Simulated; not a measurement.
# Preparing MnGa2S4 (I-4) as a host crystal, part 4 of 4

Aim: the runs on the perfect crystal MnGa2S4 (I-4) that a defect calculation needs first.

Plane-wave PAW DFPT, PBEsol+U; dielectric tensors, Born charges and zone-centre modes of the host; PAW set soft_1 (the session's first sound run).

So far. Step 2 (Dielectric tensors of the host): The principal values of the electronic dielectric tensor are 5.86, 5.86 and 5.97. The principal values of the static dielectric tensor are 8.61, 8.61 and 9.25.

## 7. Defect free supercell at the quarter point

Level of this step: plane-wave PAW DFT, PBEsol+U; single point of the defect-free host, a test of the k-point sampling; PAW set soft_1.

The supercell is run at one point off the zone centre, to see how far that sampling misses the dense mesh.

The input, pristine.sampling_quarter/input.yaml:

```yaml
crystal:
  lattice:
    - [-5.4469502436, 5.4469502436, 10.2012598092]
    - [5.4469502436, -5.4469502436, 10.2012598092]
    - [5.4469502436, 5.4469502436, -10.2012598092]
  atoms:
    - { symbol: Mn, position: [0.125, 0.375, 0.25], spin: 5.0 }
    - { symbol: Ga, position: [0.375, 0.125, 0.25] }
    - { symbol: Ga, position: [0.25, 0.25, 0.0] }
    - { symbol: S, position: [0.1873730809, 0.440852542, 0.0123308791] }
    - { symbol: S, position: [0.059147458, 0.0714783372, 0.246520539] }
    - { symbol: S, position: [0.3249577982, 0.3126269191, 0.253479461] }
    - { symbol: S, position: [0.4285216628, 0.1750422018, 0.4876691209] }
    - { symbol: Mn, position: [0.125, 0.375, 0.75], spin: 5.0 }
    - { symbol: Ga, position: [0.375, 0.125, 0.75] }
    - { symbol: Ga, position: [0.25, 0.25, 0.5] }
    - { symbol: S, position: [0.1873730809, 0.440852542, 0.5123308791] }
    - { symbol: S, position: [0.059147458, 0.0714783372, 0.746520539] }
    - { symbol: S, position: [0.3249577982, 0.3126269191, 0.753479461] }
    - { symbol: S, position: [0.4285216628, 0.1750422018, 0.9876691209] }
    - { symbol: Mn, position: [0.125, 0.875, 0.25], spin: 5.0 }
    - { symbol: Ga, position: [0.375, 0.625, 0.25] }
    - { symbol: Ga, position: [0.25, 0.75, 0.0] }
    - { symbol: S, position: [0.1873730809, 0.940852542, 0.0123308791] }
    - { symbol: S, position: [0.059147458, 0.5714783372, 0.246520539] }
    - { symbol: S, position: [0.3249577982, 0.8126269191, 0.253479461] }
    - { symbol: S, position: [0.4285216628, 0.6750422018, 0.4876691209] }
    - { symbol: Mn, position: [0.125, 0.875, 0.75], spin: 5.0 }
    - { symbol: Ga, position: [0.375, 0.625, 0.75] }
    - { symbol: Ga, position: [0.25, 0.75, 0.5] }
    - { symbol: S, position: [0.1873730809, 0.940852542, 0.5123308791] }
    - { symbol: S, position: [0.059147458, 0.5714783372, 0.746520539] }
    - { symbol: S, position: [0.3249577982, 0.8126269191, 0.753479461] }
    - { symbol: S, position: [0.4285216628, 0.6750422018, 0.9876691209] }
    - { symbol: Mn, position: [0.625, 0.375, 0.25], spin: 5.0 }
    - { symbol: Ga, position: [0.875, 0.125, 0.25] }
    - { symbol: Ga, position: [0.75, 0.25, 0.0] }
    - { symbol: S, position: [0.6873730809, 0.440852542, 0.0123308791] }
    - { symbol: S, position: [0.559147458, 0.0714783372, 0.246520539] }
    - { symbol: S, position: [0.8249577982, 0.3126269191, 0.253479461] }
    - { symbol: S, position: [0.9285216628, 0.1750422018, 0.4876691209] }
    - { symbol: Mn, position: [0.625, 0.375, 0.75], spin: 5.0 }
    - { symbol: Ga, position: [0.875, 0.125, 0.75] }
    - { symbol: Ga, position: [0.75, 0.25, 0.5] }
    - { symbol: S, position: [0.6873730809, 0.440852542, 0.5123308791] }
    - { symbol: S, position: [0.559147458, 0.0714783372, 0.746520539] }
    - { symbol: S, position: [0.8249577982, 0.3126269191, 0.753479461] }
    - { symbol: S, position: [0.9285216628, 0.1750422018, 0.9876691209] }
    - { symbol: Mn, position: [0.625, 0.875, 0.25], spin: 5.0 }
    - { symbol: Ga, position: [0.875, 0.625, 0.25] }
    - { symbol: Ga, position: [0.75, 0.75, 0.0] }
    - { symbol: S, position: [0.6873730809, 0.940852542, 0.0123308791] }
    - { symbol: S, position: [0.559147458, 0.5714783372, 0.246520539] }
    - { symbol: S, position: [0.8249577982, 0.8126269191, 0.253479461] }
    - { symbol: S, position: [0.9285216628, 0.6750422018, 0.4876691209] }
    - { symbol: Mn, position: [0.625, 0.875, 0.75], spin: 5.0 }
    - { symbol: Ga, position: [0.875, 0.625, 0.75] }
    - { symbol: Ga, position: [0.75, 0.75, 0.5] }
    - { symbol: S, position: [0.6873730809, 0.940852542, 0.5123308791] }
    - { symbol: S, position: [0.559147458, 0.5714783372, 0.746520539] }
    - { symbol: S, position: [0.8249577982, 0.8126269191, 0.753479461] }
    - { symbol: S, position: [0.9285216628, 0.6750422018, 0.9876691209] }
magnetization:
  spin_polarized: true
  initial_magnetization: 40
  spin_locking: { lock_magnetization: hard }
basis:
  ecutwfc: 420
  xc_grid: 2
hamiltonian:
  xc: pbesol
  hubbard:
    sites: [{ species: Mn, l: d, u_eff: 4.0 }]
    projectors: ortho-atomic
  pseudopotentials: { kind: paw, paw: { folder: soft_1 }, xc_functional: pbe }
kpoints:
  mp_grid: { grid: [1, 1, 1], shift: [0.25, 0.25, 0.25] }
scf:
  occupations: { method: fermi_dirac, width: 0.01 }
  max_iter: 100
  lower_state_search: "off"
checkpoint:
  write: "../pristine.sampling_quarter.run"
  compress: false
  write_wavefunctions: false
  write_every: 100000
```

The run is started by

```console
$ dft run input.yaml --threads 4 --pin off --max-ram 9420MiB --backend cpu --events-out ev --progress --plain --runs-dir out
```

Numbers of over 12 decimals in the logs are rounded to 6 here.

Log:

```text
[...]
Crystal: 56 atoms, lattice volume = 1210.656 Å³
Basis set: ecut = 420 eV, 23695 PW (Γ), exchange–correlation on 180×180×180 points (8 copies of the dense FFT grid, shifted against one another)
Bands: 336, of which v1, the nominal top of the filled ones, is band 260 counted from 1 (259 counted from 0)
Symmetry: 32 space group operations
[...]
k-points: 1
[...]
Starting moments: Σ|m| = 40 μB on 8 of 56 sites
[...]
SCF iter   1: F=—  HF=-119189.273848 eV  |F-HF|=—  |Δ(HF+E_count)|=         —  Δρ=2.81e-2 (↑1.85e-2 ↓2.81e-2)  dr2=2.79e1  dr2_m=1.09e0  M=40.000 μB ∫|m|=40.106 μB  β_m=0.30  ethr=3.10e-3  ⟨swp⟩=6.0  Hψ=2608  notcnv=0  defer=17
[...]
SCF iter  11: F=-119186.663843 eV  HF=-119186.663843 eV  |F-HF|=4.60e-8  |Δ(HF+E_count)|=   2.67e-8  Δρ=1.07e-6 (↑1.07e-6 ↓8.47e-7)  dr2=3.21e-8  dr2_m=9.33e-10  M=40.000 μB ∫|m|=40.635 μB  ethr=1.92e-11  ⟨swp⟩=3.0  Hψ=1412  notcnv=0
SCF 1 converged in 11 iterations: F = -119186.663843 eV  dr2 = 3.21e-8
[...]
SCF converged after 11 iterations
[...]
Magnetization: 40.0000 μB (280.0000 up, 240.0000 down)
Absolute magnetization: 40.6250 μB (∫|ρ↑−ρ↓|, with the PAW one-centre terms)
[...]
Per-site moments (μB) at R_I (Å): [(4.309731, 1.006685), (0.012258, 0.942821), (0.012121, 0.942398), [... 53 left out ...]
Free energy (F): -119186.663843 eV
[...]
Internal energy: -119186.663843 eV  (E = F + TS)
E sigma→0 (E₀):  -119186.663843 eV
Fermi energy:    6.803804 (↑ 7.005514, ↓ 6.602371) eV
[...]
Occupation matrices written to <dir>
```

Run time: 44 s. Hardware: 4 threads of Arm Neoverse V2, shared host; peak memory 4.2 GiB.

Numbers from this step:

| Item | Value |
| --- | --- |
| integral of the absolute spin density | 40.62 μB |
| spin contamination | 0.1408 |

## 8. Outcome

```yaml
electronic_dielectric_constant: principal values (5.86, 5.86, 5.97)
static_dielectric_constant: principal values (8.61, 8.61, 9.25)
supercell_relaxed_in_its_symmetry_less_the_displaced_and_relaxed_one: 0.000 eV
energy_an_atom_at_the_zone_centre_alone_less_that_on_the_dense_mesh: 0.013 eV
energy_an_atom_at_one_point_at_less_that_on_the_dense_mesh: 0.004 eV
```

What this shows: Step 4: The energy fell by 0.977 eV from the randomly displaced start; against the sites as typed, S41 ends farthest off, by 0.01 Å, once the mean shift is taken out. The displaced cell ends within 0.01 eV of the symmetric one relaxed in its symmetry, so no lower structure shows in this supercell. The k-mesh can miss the band edges, so this gap is an upper bound at this level. All at zero temperature.

[Logs are printed without paths, hosts, clocks, repeated set-up lines and the standing remarks that a program may print on its own settings, such as how far it seeks lower states.]

[Hosts, paths, dates, database ids (printed as entryN), source tags and the programs' standing remarks are cut or masked in the printed files.]

[Runs of the host that timed out are not shown.]

[For some hosts the program warned that the k-mesh of the response run may be too coarse for force constants and the static dielectric constant; such warnings are not always shown.]
